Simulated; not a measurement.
Consider CsNdS2 (R-3m).

```yaml
crystal:
  lattice:
    - [-6.67978, -3.68724, 3.68724]
    - [-3.68724, -6.67978, 3.68724]
    - [-3.68724, -3.68724, 6.67978]
  atoms:
    - { symbol: Cs, position: [0.00000, 0.00000, 0.00000] }
    - { symbol: Nd, position: [0.50000, 0.50000, 0.50000] }
    - { symbol: S, position: [0.77103, 0.77103, 0.77103] }
    - { symbol: S, position: [0.22897, 0.22897, 0.22897] }
```

The cell and positions are those that the Materials Project relaxed with its own functionals (PBE, PBE+U or r2SCAN), kept fixed. The program's search for lower electronic states was switched off, so nothing shows that the state found is the lowest. Spin-orbit coupling is left out unless a run names it. PAW set soft_2, made with PBE.

A constrained-RPA run (non-magnetic LDA; Nd f, bands v2 to c5, 4×4×4 mesh, medium accuracy) builds 7 functions on bands 0.49 eV wide, with 3.0 electrons in the window. The bare on-site interaction is 24.7 eV and the bare J 0.66 eV.

Q: Estimate U, U′ and J.

On the Nd f shell, U = 4.30 eV (17 % of the bare value), U′ = 3.24 eV, J = 0.51 eV.

The parent state is non-magnetic and the interaction static (zero frequency); U depends on the window and the orbitals, so it belongs to this model alone.

Run time: 14 min on 4 threads of Arm Neoverse V1, shared host (SCF and constrained RPA, LDA, CsNdS2, 4 atoms, k-mesh 6×6×6, cutoff 420 eV, screening k-mesh 4×4×4).

[Paths, hosts, dates, memory and timing lines, banners, echoed tables and standing remarks are left out of the program output.]

[Logs are printed without paths, hosts, clocks, repeated set-up lines and the standing remarks that a program may print on its own settings, such as how far it seeks lower states.]

[Runs of the session that timed out or met a known fault of the program may be left out.]

[Hosts, paths, dates, database ids (printed as entryN), source tags and the programs' standing remarks are cut or masked in the printed files.]
